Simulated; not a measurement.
# FeS2 (Marcasite): parallel and opposed starts

Several magnetic starts are tried on FeS2 (Marcasite).

Program: an electronic-structure code. Level of theory: PBE with U = 4.05 eV on Fe d, ortho-atomic projectors; plane waves, U on orthogonalised atomic orbitals unless named otherwise, collinear spin, no spin–orbit coupling. Results are calculated unless marked as measured.

The database entry behind the starting cell differs from later determinations by our own check (an axis about 0.6 % short against later determinations), so it need not match the best structure at ambient conditions.

In doubt: warnings of the run leave room for a lower electronic state (steps 4, 5), so energies may not be the lowest and differences between runs may mislead.

### Step 1. Set-up

It takes space group Pnnm (No. 58, orthorhombic). Conventional cell: a = 4.440 Å, b = 5.390 Å, c = 3.370 Å, α = 90.00°, β = 90.00°, γ = 90.00°. Fe has 6 S at 2.21 to 2.24 Å nearest. Nearest to S lie 3 Fe at 2.21 to 2.24 Å and 1 S at 2.25 Å. Farther neighbours and most contacts between anions are not listed.

### Step 2. A first run with parallel moments

One run in the crystal's own cell, under PBE with U = 4.05 eV on Fe d, ortho-atomic projectors, shows which elements keep a moment. Transition or f elements with 0.3 μB or more enter the spin model; moments induced on other atoms do not.

Contents of input.yaml:

```yaml
crystal:
  lattice:
    - [4.44, 0.0, 0.0]
    - [0.0, 5.39, 0.0]
    - [0.0, 0.0, 3.37]
  atoms:
    - { symbol: Fe, position: [0.0, 0.0, 0.0], spin: 4.0 }
    - { symbol: Fe, position: [0.5, 0.5, 0.5], spin: 4.0 }
    - { symbol: S, position: [0.203, 0.375, 0.0] }
    - { symbol: S, position: [0.297, 0.875, 0.5] }
    - { symbol: S, position: [0.797, 0.625, 0.0] }
    - { symbol: S, position: [0.703, 0.125, 0.5] }
magnetization:
  spin_polarized: true
kpoints:
  mp_grid: { grid: [6, 5, 8] }
hamiltonian:
  xc: pbe
  hubbard:
    sites: [{ species: Fe, l: d, u_eff: 4.05 }]
    projectors: ortho-atomic
scf:
  occupations: { method: fermi_dirac, width: 0.05 }
output:
  eigenvalues: true
```

The run is started by

```
dft run input.yaml --threads 8 --pin off --max-ram 14336MiB --backend cpu --events-out ev --progress --plain --runs-dir out
```

Numbers of over 12 decimals in the logs are rounded to 6 here.

Output:

```text
Engine: dft, aarch64-unknown-linux-gnu
Pseudopotentials: kind: paw
Pseudopotential: Fe, paw, valence charge 16, recommended cutoff 420 eV (normal), Fe.paw
Pseudopotential: S, paw, valence charge 6, recommended cutoff 420 eV (normal), S.paw
Functional definition: PBE
  parameter kappa = 0.804
  parameter beta = 0.066725
  exchange = pbe_x(kappa = kappa, mu = beta*pi^2/3)
  correlation = pbe_c(beta = beta)
Crystal: 6 atoms, lattice volume = 80.649 Å³
Basis set: ecut = 420 eV, 1587 PW (Γ)
Bands: 39, of which v1, the nominal top of the filled ones, is band 28 counted from 1 (27 counted from 0)
Symmetry: 8 space group operations
Space group: Pnnm (ITA 58), of the structure as read, at distance tolerance 4.3e-5 Å
Magnetic group: BNS 58.393 (UNI 491), of the structure as read, at distance tolerance 4.3e-5 Å
k-points: 60 of 240
Non-local potential: Fe, projectors of the file, l = 0: 3, l = 1: 2, l = 2: 3, l = 3: 1
Non-local potential: S, projectors of the file, l = 0: 2, l = 1: 2, l = 2: 2
PAW form: soft (Blöchl's): semilocal exchange-correlation on the pseudo side does not see the compensation charge
PAW one-centre angular grid: Fe, 590 points (default); XC on 64 Gauss nodes
PAW one-centre angular grid: S, 110 points (default); XC on 64 Gauss nodes
Initial density: superposition of atomic densities (chi_scale 0.1, normalization cell, long waves kept (reshape's long-wave potential 0.00 eV rms))
Starting moments: Σ|m| = 8 μB on 2 of 6 sites
Initial wavefunctions: pseudopotential atomic-orbital guess
Functional: x = pbe(κ = 0.804, μ = 0.219515), c = pbe(β = 0.066725)
SCF iter   1: F=—  HF=-12562.777603 eV  |F-HF|=—  |Δ(HF+E_count)|=         —  Δρ=8.99e-2 (↑3.72e-2 ↓8.99e-2)  dr2=6.72e0  dr2_m=2.36e0  M=5.202 μB ∫|m|=5.861 μB  β_m=0.30  ethr=3.10e-3  ⟨swp⟩=6.7  Hψ=19587  notcnv=0  defer=13
preconditioner: auto → Kerker (q_TF=auto, 2.567 Å⁻¹)  [metal: Δε(μ)=0.001 eV  Ē_g=10.722 eV  σ=0.050 eV  W_gap=0.00  n_scr=20 (ndim 8)  ℏωp=26.2 eV  f_vac=0.000  D(μ)=7.79/eV (n_scr^D=102)]
spin=Collinear: Kerker preconditioning applied to the charge; magnetization (m = ρ↑ − ρ↓) channel mixes plain (no charge-response kernel on spin).
SCF iter   2: F=—  HF=-12562.972711 eV  |F-HF|=—  |Δ(HF+E_count)|=   1.95e-1  Δρ=4.35e-2 (↑4.35e-2 ↓3.95e-2)  dr2=1.33e0  dr2_m=8.89e-1  M=5.415 μB ∫|m|=6.240 μB  β_m=0.30  ethr=3.10e-3  ⟨swp⟩=2.6  Hψ=7940  notcnv=0  defer=399
SCF iter   3: F=—  HF=-12563.323063 eV  |F-HF|=—  |Δ(HF+E_count)|=   3.50e-1  Δρ=4.72e-2 (↑3.64e-2 ↓4.72e-2)  dr2=1.20e0  dr2_m=1.06e0  M=4.873 μB ∫|m|=5.937 μB  β_m=0.30  ethr=2.37e-3  ⟨swp⟩=2.0  Hψ=5342  notcnv=0  defer=393
[...]
k-points: 84 of 240
[...]
spin=Collinear: Resta preconditioning applied to the charge; magnetization (m = ρ↑ − ρ↓) channel mixes plain (no charge-response kernel on spin).
[...]
SCF 7 converged in 4 iterations: F = -12566.074777 eV  dr2 = 2.89e-8
an SCF along what the orbitals of the run's state read of its open shells (or to have them read: on a GPU, or by another smearing), with 4 of the crystal's symmetry operations given up (84 k-points in place of 60), reached no lower state that the run goes on to. This is no proof of a minimum
WARN: the starting moments were not kept: the SCF closed with an absolute magnetisation of 1.8e-5 μB, where they sum to 8 μB in size (2 sites). That is at most 0.1 of that sum. Measured as dr2_m measures the in/out step, that magnetisation stands 6.8e-11 eV from none, at or under the dr2_threshold of 1.0e-7 eV: it is no larger than a step whose dr2_m would equal this threshold. The system may hold no moment; this SCF [...]
SCF converged after 4 iterations
Magnetization: 0.0000 μB (28.0000 up, 28.0000 down)
Absolute magnetization: 0.0000 μB (∫|ρ↑−ρ↓|, with the PAW one-centre terms)
Spin contamination: 0.0000 ħ² per cell (⟨S²⟩ above its minimum at these occupations)
Per-site moments (μB) at R_I (Å): [(-3.6842896769640457e-6, 0.912905), (-3.684289676996809e-6, 0.912905), (1.5887936492621976e-6, 0.912905), (1.5887936492580247e-6, 0.912905), (1.5887936492621974e-6, 0.912905), (1.5887936492580237e-6, 0.912905)]
Free energy (F): -12566.074777 eV
Harris-Foulkes:  -12566.074777 eV  (|F-HF|=9.09e-12)
Internal energy: -12566.074777 eV  (E = F + TS)
E sigma→0 (E₀):  -12566.074777 eV
Entropy (-TS):   -0.000000 eV (-0.000 meV/atom)
Fermi energy:    12.987572 eV
--- Per-component energies (eV) ---
  E_band       = -486.394228
  E_kinetic    = 1148.900395
  E_local      = -6162.254094  (includes V_loc(G=0)·N_el)
  E_nonlocal   = 545.157195
  E_hartree    = 2637.341916
  E_xc         = -630.579726
  E_vxc        = -662.468024  (∫ρ·V_xc dr)
  E_hubbard    = 5.748940  (on-site DFT+U / exact-exchange correction)
  E_vhub       = -17.567419  (the Hubbard potential's part of the band-sum identity)
  E_paw        = -5131.248166  (= ΣΔE_a)
  E_vpaw       = -612.848265  (= ΣTr[D̂ρ^β])
  E_aug_tail   = 0.001674  (compensation charges beyond the density's cutoff)
  E_ewald      = -4979.142911
  E_smearing   = -0.000000  (= −TS)
  E_closure    = -0.000000  (closes the sum)
  Σ components = -12566.074777   (vs F -12566.074777, Δ=0.00e0)
--- Band table (eV; the first three rows and the last of 120) ---
  k-point 0 ↑: bands = [... 24 lower, 10.8810, 10.8949, 11.2651, 11.5446, 13.8353, 14.3329, 15.3528, 16.0462, ... 7 higher]
  k-point 1 ↑: bands = [... 24 lower, 10.7716, 10.7993, 11.5496, 11.6289, 13.9096, 14.4321, 15.1913, 15.8868, ... 7 higher]
  k-point 2 ↑: bands = [... 24 lower, 10.7409, 10.8135, 11.4745, 11.6112, 14.0431, 14.4847, 14.5738, 15.5895, ... 7 higher]
  k-point 59 ↓: bands = [... 24 lower, 10.9862, 10.9862, 11.0645, 11.0645, 14.1862, 14.1862, 14.9869, 14.9869, ... 7 higher]
Occupation matrices written to <dir>
```

It took 2.1 min on 8 threads of Arm Neoverse V2, shared host; peak memory 1.6 GiB.

The column dr2 measures how far the density is from self-consistency, as an energy; F and HF (Harris–Foulkes) agree once it is small.

No atom keeps a moment above 0.05 μB.

The run ends non-magnetic; no element reaches 0.3 μB.

### Step 3. Parallel+ start

The parallel start is run again with a narrower occupation width, which is kinder to small moments.

Changes to input.yaml since step 2:

```diff
@@ -22,3 +22,3 @@
 scf:
-  occupations: { method: fermi_dirac, width: 0.05 }
+  occupations: { method: fermi_dirac, width: 0.04 }
 output:
```

Output:

```text
[...]
Crystal: 6 atoms, lattice volume = 80.649 Å³
Basis set: ecut = 420 eV, 1587 PW (Γ)
Bands: 39, of which v1, the nominal top of the filled ones, is band 28 counted from 1 (27 counted from 0)
[... 1 set-up line left out ...]
[...]
k-points: 60 of 240
[...]
Starting moments: Σ|m| = 8 μB on 2 of 6 sites
[...]
SCF iter   1: F=—  HF=-12562.766271 eV  |F-HF|=—  |Δ(HF+E_count)|=         —  Δρ=8.94e-2 (↑3.70e-2 ↓8.94e-2)  dr2=6.67e0  dr2_m=2.33e0  M=5.219 μB ∫|m|=5.867 μB  β_m=0.30  ethr=3.10e-3  ⟨swp⟩=6.8  Hψ=19747  notcnv=0  defer=5
[...]
SCF iter  23: F=-12565.019255 eV  HF=-12565.019255 eV  |F-HF|=1.40e-8  |Δ(HF+E_count)|=   6.15e-7  Δρ=4.00e-6 (↑1.45e-6 ↓4.00e-6)  dr2=4.27e-9  dr2_m=3.92e-9  M=3.993 μB ∫|m|=4.640 μB  ethr=4.03e-11  ⟨swp⟩=4.0  Hψ=14387  notcnv=0
SCF 1 converged in 23 iterations: F = -12565.019255 eV  dr2 = 4.27e-9
[...]
Symmetry: 4 space group operations
k-points: 78 of 240
[...]
SCF 2 converged in 5 iterations: F = -12565.019255 eV  dr2 = 1.62e-8
[...]
SCF 3 converged in 6 iterations: F = -12565.019255 eV  dr2 = 1.84e-10
[...]
SCF 4 converged in 8 iterations: F = -12566.074777 eV  dr2 = 5.49e-9
[...]
SCF 5 converged in 4 iterations: F = -12566.074777 eV  dr2 = 3.17e-11
[...]
Symmetry: 1 space group operations
k-points: 122 of 240 (time reversal used)
[...]
SCF 6 converged in 30 iterations: F = -12565.019255 eV  dr2 = 1.96e-8
[...]
k-points: 84 of 240
[...]
SCF 7 converged in 4 iterations: F = -12566.074777 eV  dr2 = 2.90e-8
[...]
SCF converged after 4 iterations
Magnetization: 0.0000 μB (28.0000 up, 28.0000 down)
Absolute magnetization: 0.0000 μB (∫|ρ↑−ρ↓|, with the PAW one-centre terms)
[...]
Per-site moments (μB) at R_I (Å): [(-4.321424944941738e-6, 0.912905), (-4.321424944973074e-6, 0.912905), (2.0231268896636827e-6, 0.912905), (2.0231268896715487e-6, 0.912905), (2.0231268896636785e-6, 0.912905), (2.0231268896715465e-6, 0.912905)]
Free energy (F): -12566.074777 eV
[...]
Internal energy: -12566.074777 eV  (E = F + TS)
E sigma→0 (E₀):  -12566.074777 eV
Fermi energy:    12.990465 eV
[...]
--- Band table (eV; the first three rows and the last of 120) ---
  k-point 0 ↑: bands = [... 24 lower, 10.8810, 10.8949, 11.2651, 11.5446, 13.8353, 14.3329, 15.3528, 16.0462, ... 7 higher]
  k-point 1 ↑: bands = [... 24 lower, 10.7716, 10.7993, 11.5496, 11.6289, 13.9096, 14.4321, 15.1913, 15.8868, ... 7 higher]
  k-point 2 ↑: bands = [... 24 lower, 10.7409, 10.8135, 11.4745, 11.6112, 14.0431, 14.4847, 14.5738, 15.5895, ... 7 higher]
  k-point 59 ↓: bands = [... 24 lower, 10.9862, 10.9862, 11.0645, 11.0645, 14.1862, 14.1862, 14.9869, 14.9869, ... 7 higher]
Occupation matrices written to <dir>
```

It took 1.9 min on 8 threads; peak memory 1.6 GiB.

No atom keeps a moment above 0.05 μB.

The run ends non-magnetic.

### Step 4. Compensated +− start

Some crystals lose a parallel moment but keep an opposed one, so this pattern is tried.

Changes to input.yaml since step 3:

```diff
@@ -7,3 +7,3 @@
     - { symbol: Fe, position: [0.0, 0.0, 0.0], spin: 4.0 }
-    - { symbol: Fe, position: [0.5, 0.5, 0.5], spin: 4.0 }
+    - { symbol: Fe, position: [0.5, 0.5, 0.5], spin: -4.0 }
     - { symbol: S, position: [0.203, 0.375, 0.0] }
@@ -25 +25,5 @@
   eigenvalues: true
+  write_density: true
+  write_potential: true
+  elf: true
+  volumetric_format: npy
```

Output:

```text
[...]
Crystal: 6 atoms, lattice volume = 80.649 Å³
Basis set: ecut = 420 eV, 1587 PW (Γ)
Bands: 39, of which v1, the nominal top of the filled ones, is band 28 counted from 1 (27 counted from 0)
[... 1 set-up line left out ...]
[...]
k-points: 80 of 240
[...]
Starting moments: Σ|m| = 8 μB on 2 of 6 sites
[...]
k-point 1 ↑: bands = [... 24 lower, 10.8981, 10.9778, 11.6182, 13.4734, 14.0222, 14.7341, 14.9483, 15.4299, ... 7 higher]
  k-point 2 ↑: bands = [... 24 lower, 10.3821, 10.7114, 11.5531, 13.6087, 13.6784, 14.1684, 15.2540, 15.3697, ... 7 higher]
  k-point 79 ↓: bands = [... 24 lower, 10.4098, 10.9655, 11.6474, 13.9252, 14.0165, 14.3305, 14.3756, 15.2225, ... 7 higher]
Occupation matrices written to <dir>
[key lines of the parts left out:]
SCF converged after 31 iterations
Magnetization: 0.0001 μB (28.0000 up, 28.0000 down)
Free energy (F): -12564.872658 eV
Fermi energy:    13.592607 eV
```

It took 1.9 min on 8 threads; peak memory 1.7 GiB; 14 min of CPU time.

Spin moment in the sphere by atom:

```tsv
atom	spin moment in the sphere (μB)
Fe1	1.98
Fe2	-1.98
S3	-0.02
S4	0.02
S5	-0.02
S6	0.02
```

The run ends antiferromagnetic.

### Step 5. Compensated q=(1/2,0,0) +−+− start

Some crystals lose a parallel moment but keep an opposed one, so this pattern is tried.

Contents of input.yaml:

```yaml
crystal:
  lattice:
    - [8.88, 0.0, 0.0]
    - [0.0, 5.39, 0.0]
    - [0.0, 0.0, 3.37]
  atoms:
    - { symbol: Fe, position: [0.0, 0.0, 0.0], spin: 4.0 }
    - { symbol: Fe, position: [0.5, 0.0, 0.0], spin: -4.0 }
    - { symbol: Fe, position: [0.25, 0.5, 0.5], spin: 4.0 }
    - { symbol: Fe, position: [0.75, 0.5, 0.5], spin: -4.0 }
    - { symbol: S, position: [0.1015, 0.375, 0.0] }
    - { symbol: S, position: [0.6015, 0.375, 0.0] }
    - { symbol: S, position: [0.1485, 0.875, 0.5] }
    - { symbol: S, position: [0.6485, 0.875, 0.5] }
    - { symbol: S, position: [0.3985, 0.625, 0.0] }
    - { symbol: S, position: [0.8985, 0.625, 0.0] }
    - { symbol: S, position: [0.3515, 0.125, 0.5] }
    - { symbol: S, position: [0.8515, 0.125, 0.5] }
magnetization:
  spin_polarized: true
kpoints:
  mp_grid: { grid: [3, 5, 8] }
hamiltonian:
  xc: pbe
  hubbard:
    sites: [{ species: Fe, l: d, u_eff: 4.05 }]
    projectors: ortho-atomic
scf:
  occupations: { method: fermi_dirac, width: 0.04 }
output:
  eigenvalues: true
```

Output:

```text
[...]
Crystal: 12 atoms, lattice volume = 161.299 Å³
Basis set: ecut = 420 eV, 3153 PW (Γ)
Bands: 77, of which v1, the nominal top of the filled ones, is band 56 counted from 1 (55 counted from 0)
[... 1 set-up line left out ...]
[...]
k-points: 30 of 120 (time reversal used)
[...]
Starting moments: Σ|m| = 16 μB on 4 of 12 sites
[...]
k-point 1 ↑: bands = [... 52 lower, 11.8536, 11.9462, 13.4103, 13.4639, 13.8746, 14.0935, 14.2428, 14.3484, ... 17 higher]
  k-point 2 ↑: bands = [... 52 lower, 11.4226, 11.6705, 12.9598, 13.0851, 13.9738, 14.2463, 14.3886, 14.5162, ... 17 higher]
  k-point 29 ↓: bands = [... 52 lower, 11.1330, 11.2374, 12.7996, 12.8120, 14.0403, 14.0862, 14.5919, 14.8935, ... 17 higher]
Occupation matrices written to <dir>
[key lines of the parts left out:]
SCF converged after 27 iterations
Magnetization: 0.0000 μB (56.0000 up, 56.0000 down)
Free energy (F): -25129.730424 eV
Fermi energy:    13.674330 eV
```

Wall time 4.2 min (8 threads); peak memory 2.9 GiB.

Spin moment in the sphere by atom:

```tsv
atom	spin moment in the sphere (μB)
Fe1	1.92
Fe2	-1.92
Fe3	1.92
Fe4	-1.92
S5	-0.06
S6	0.06
S7	-0.06
S8	0.06
S9	0.03
S10	-0.03
S11	-0.03
S12	0.03
```

The run ends antiferromagnetic.

### Step 6. Outcome

| Item | Value |
| --- | --- |
| start “parallel ++” | non-magnetic, largest moment 0 μB, 0.0 meV an atom |
| start “compensated +−” | antiferromagnetic, largest moment 1.98 μB, 201.5 meV an atom |
| start “compensated q=(1/2,0,0) +−+−” | antiferromagnetic, largest moment 1.92 μB, 202.6 meV an atom |

FeS2 (Marcasite) kept no moment of 0.3 μB in the first parallel run. Of the further starts the lowest ends non-magnetic. Energies are taken at zero occupation width, and those of different cells carry their own mesh errors.

[Logs and program files are shortened in this print: banners, set-up blocks, solver, clock and traceback lines can be left out without a mark of their own.]

[Logs are printed without paths, hosts, clocks, repeated set-up lines and the standing remarks that a program may print on its own settings, such as how far it seeks lower states.]

[Hosts, paths, dates, database ids (printed as entryN), source tags and the programs' standing remarks are cut or masked in the printed files.]

[Where a cell is said to come from a database of computed structures, the database is the Materials Project.]
